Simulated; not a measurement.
# GaCuSe2 (I-42d): the dielectric response by several routes, part 2 of 2

How strongly does GaCuSe2 (I-42d) screen? Routes: perturbation theory, a sum over states and the RPA step of G0W0.

Linear response on PBE, plane waves, PAW. Known limits of the many-body steps: not at the basis limit; mesh may overstate the screening; d shell near the gap, gap tends to lie low; no spin-orbit coupling; coarse k mesh.

So far. Step 2 (Response to a homogeneous field): One over ε∞ averages 0.09, well under the quarter of exact exchange in PBE0, which by this rule of thumb may open the gap too far. Step 3 (Independent-particle spectrum): The sum gives ε∞ = 12.05 and 12.67 without local fields.

In doubt: one-shot GW on d or f shells is unsure (step 4), so the values of those runs are not to be relied on.

### 3. Independent-particle spectrum (continued)

Level of this step: independent-particle optics on PBE, plane waves, PAW; PAW set soft_1.

The ε₂ has structure finer than the step of the table below, so its rows give means over 1 eV, whole bins alone (the curve runs from 0 to 25 eV). Peaks (eV: height): xx=yy 2.0: 9.45, 3.9: 9.19, 4.7: 10.2, 5.8: 9.86; zz 2.0: 8.56, 3.9: 8.56, 5.8: 12.1.

Independent particles, no local fields, Gaussian width 0.2 eV. ε₂ against photon energy; means over each step:

| photon energy (eV) | xx=yy | zz |
| --- | --- | --- |
| 1 | 2.30 | 2.36 |
| 2 | 7.29 | 6.75 |
| 3 | 5.98 | 6.59 |
| 4 | 8.35 | 7.53 |
| 5 | 9.39 | 8.60 |
| 6 | 9.33 | 10.4 |
| 7 | 7.99 | 6.94 |
| 8 | 5.13 | 5.18 |
| 9 | 3.57 | 3.70 |
| 10 | 2.35 | 2.57 |
| 11 | 1.41 | 1.58 |
| 12 | 1.14 | 1.12 |
| 13 | 0.841 | 0.906 |
| 14 | 0.674 | 0.681 |
| 15 | 0.647 | 0.639 |
| 16 | 0.574 | 0.579 |
| 17 | 0.489 | 0.489 |
| 18 | 0.425 | 0.410 |
| 19 | 0.390 | 0.397 |
| 20 | 0.353 | 0.369 |
| 21 | 0.312 | 0.314 |
| 22 | 0.260 | 0.259 |
| 23 | 0.228 | 0.228 |
| 24 | 0.194 | 0.198 |

Independent particles, no local fields, Gaussian width 0.2 eV. Table of loss function by photon energy; read off at these points:

| photon energy (eV) | xx=yy | zz |
| --- | --- | --- |
| 0 | 0 | 0 |
| 1 | 0.0149 | 0.0161 |
| 2 | 0.0446 | 0.0486 |
| 3 | 0.0700 | 0.0578 |
| 4 | 0.0757 | 0.0853 |
| 5 | 0.0944 | 0.0911 |
| 6 | 0.108 | 0.0965 |
| 7 | 0.118 | 0.136 |
| 8 | 0.159 | 0.178 |
| 9 | 0.201 | 0.197 |
| 10 | 0.220 | 0.224 |
| 11 | 0.317 | 0.311 |
| 12 | 0.476 | 0.458 |
| 13 | 0.693 | 0.736 |
| 14 | 1.06 | 0.988 |
| 15 | 1.46 | 1.48 |
| 16 | 1.67 | 1.65 |
| 17 | 2.03 | 2.03 |
| 18 | 2.25 | 2.32 |
| 19 | 2.15 | 2.07 |
| 20 | 1.77 | 1.82 |
| 21 | 1.66 | 1.71 |
| 22 | 1.34 | 1.35 |
| 23 | 1.03 | 1.06 |
| 24 | 0.749 | 0.756 |
| 25 | 0.611 | 0.618 |

### 4. RPA screening from the G0W0 run

G0W0 replaces the xc potential by the self-energy, built once from these orbitals. Only a window of levels is corrected, while the sums run over the empty bands that the input names. This step takes PAW set soft_1 files.

This step: G0W0 on PBE, plane waves, PAW; PAW set soft_1.

input.yaml reads:

```yaml
crystal:
  lattice:
    - [-2.80955, 2.80955, 5.513]
    - [2.80955, -2.80955, 5.513]
    - [2.80955, 2.80955, -5.513]
  atoms:
    - { symbol: Ga, position: [0.5, 0.5, 0.0] }
    - { symbol: Ga, position: [0.25, 0.75, 0.5] }
    - { symbol: Cu, position: [0.0, 0.0, 0.0] }
    - { symbol: Cu, position: [0.75, 0.25, 0.5] }
    - { symbol: Se, position: [0.375, 0.37562, 0.50062] }
    - { symbol: Se, position: [0.62438, 0.125, 0.99938] }
    - { symbol: Se, position: [0.875, 0.87438, 0.49938] }
    - { symbol: Se, position: [0.12562, 0.625, 0.00062] }
kpoints:
  mp_grid: { grid: [4, 4, 4] }
hamiltonian:
  xc: pbe
  pseudopotentials: { kind: paw, paw: { folder: soft_1 } }
scf:
  occupations: { method: fixed }
gw:
  n_empty_bands: 1035
  ecut_chi: 190.0
  qp_bands: [v2, c2]
  qp_kpoints: band_edges
  screening: { model: contour_deformation }
```

Started as:

```bash
dft run input.yaml --threads 3 --pin off --max-ram 92160MiB --backend cuda --events-out ev --progress --plain --runs-dir out --devices 1 --max-vram 13GiB
```

Numbers of over 12 decimals in the logs are rounded to 6 here.

The log of the run:

```text
GPUs: using 1 of 1 available (devices: 1).
[...]
GPU FFT provider: cuFFT
GPU libraries: cuBLAS 13.8.2, cuFFT 12.4.0, cuSOLVER 12.3.4
Crystal: 8 atoms, lattice volume = 174.069 Å³
Basis set: ecut = 420 eV, 3451 PW (Γ)
Bands: 77, of which v1, the nominal top of the filled ones, is band 64 counted from 1 (63 counted from 0)
Symmetry: 8 space group operations
[...]
k-points: 13 of 64 (time reversal used)
[...]
1    66     10.7663   -11.7510    -3.6264   -15.4295  0.7125    10.8187    10.8184  root
[...]
12    63      7.6311   -35.1890     6.2182   -28.6278  0.6327     7.2667     7.2881  root
    12    64      7.6311   -35.1890     6.2182   -28.6278  0.6327     7.2667     7.2881  root
    12    65     10.4165   -13.6609    -3.2166   -16.9469  0.7091    10.4863    10.4858  root
    12    66     10.4165   -13.6609    -3.2166   -16.9469  0.7091    10.4863    10.4858  root
[key lines of the parts left out:]
SCF converged after 11 iterations
Free energy (F): -42696.497043 eV
Fermi energy:    8.540614 eV
```

The job ended after 7.5 min (1 × NVIDIA H100 80GB HBM3 (shared by 6 runs) with 3 threads of AMD EPYC 7R13 (Zen 3), shared host; peak memory 5 GiB; 15 min of CPU time).

Numbers from this step:

```yaml
bands_summed: 1099
rpa_eps_infinity_on_this_mesh_eigenvalues: 45.69, 45.69, 136.1
plane_waves_in_the_screening_matrix: 1033
g0w0_gap_on_the_mesh: 0.6538 eV
k_of_the_valence_top: 0, 0, 0
k_of_the_conduction_bottom: 0, 0, 0
starting_gap_on_the_mesh: 0.2316 eV
least_direct_g0w0_gap_on_the_computed_points: 0.6538 eV
```

The gap on the mesh goes from 0.23 eV to 0.65 eV, a correction of +0.42 eV. Between the two edge states, bare exchange in place of the xc potential would open the gap by 8.64 eV, and correlation takes back 8.22 eV.

Mean over the mesh in bins of 0.25 1/Å. The static inverse dielectric function, diagonal by length of q+G:

| length of q+G (Å⁻¹) | static inverse dielectric function, diagonal |
| --- | --- |
| 0.31 | 0.138 |
| 0.50 | 0.187 |
| 1.00 | 0.335 |
| 1.25 | 0.410 |
| 1.49 | 0.481 |
| 1.75 | 0.554 |
| 2.26 | 0.679 |
| 2.51 | 0.728 |
| 2.76 | 0.768 |
| 3.25 | 0.832 |
| 3.50 | 0.858 |
| 3.75 | 0.882 |
| 4.00 | 0.903 |
| 4.50 | 0.933 |
| 4.75 | 0.944 |
| 5.00 | 0.953 |
| 5.50 | 0.967 |
| 5.75 | 0.972 |
| 6.00 | 0.977 |
| 6.25 | 0.980 |
| 6.75 | 0.986 |
| 6.97 | 0.988 |

### 5. The values together

Times are wall times on 1 × NVIDIA H100 80GB HBM3 (shared by 6 runs) with 3 threads of AMD EPYC 7R13 (Zen 3), shared host, good to a factor of about two.

| method | mesh | ε∞, low | middle | high | mean | time |
| --- | --- | --- | --- | --- | --- | --- |
| perturbation theory (local fields and xc kernel) | 6×6×6 (response on 1200 points) | 11.03 | 11.25 | 11.25 | 11.17 | 4.8 min |
| sum over states (no local fields) | 6×6×6 | 12.05 | 12.05 | 12.67 | 12.25 | 3.6 min |
| RPA with local fields, on the GW mesh | 4×4×4 | 45.69 | 45.69 | 136.09 | 75.82 | 7.5 min |

### 6. What came out

| Quantity | Value |
| --- | --- |
| perturbation theory (local fields and xc kernel) | 11.03, 11.25, 11.25 |
| sum over states (no local fields) | 12.05, 12.05, 12.67 |
| RPA with local fields, on the GW mesh | 45.69, 45.69, 136.09 |

What this shows: Mean Born effective charge: Ga1 2.65, Cu3 0.96, Se5 -1.80 e. Distinct peaks of the ε₂ (xx=yy) stand at 2.0, 3.9, 4.7 and 5.8 eV; the one at 4.7 eV is strongest. The loss function (xx=yy) has its highest peak at 18 eV. The sum without local fields gives 12.25 in the mean against 11.17 by perturbation theory; local fields lower ε∞ and the xc kernel gives part of it back, though the sum also carries the error of its own mesh. The RPA values on the 4×4×4 mesh average 6.79 times those of perturbation theory (means 75.82 and 11.17, which can hide unlike anisotropies). Without the xc kernel RPA should lie a little lower; it lies higher here. Perturbation theory sums its response on a denser mesh of its own, so the coarser sum of the GW run is the likely cause. PBE usually puts the gap too low, which tends to raise ε∞. Ions are clamped, so the lattice part of the static constant is not in these numbers.

[Paths, hosts, dates, memory and timing lines, banners, echoed tables and standing remarks are left out of the program output.]

[Logs are printed without paths, hosts, clocks, repeated set-up lines and the standing remarks that a program may print on its own settings, such as how far it seeks lower states.]

[Runs of the session that timed out or met a known fault of the program may be left out.]

[Cells called generated may have been cut or substituted from an entry of the Crystallography Open Database or the Materials Project.]

[Hosts, paths, dates, database ids (printed as entryN), source tags and the programs' standing remarks are cut or masked in the printed files.]
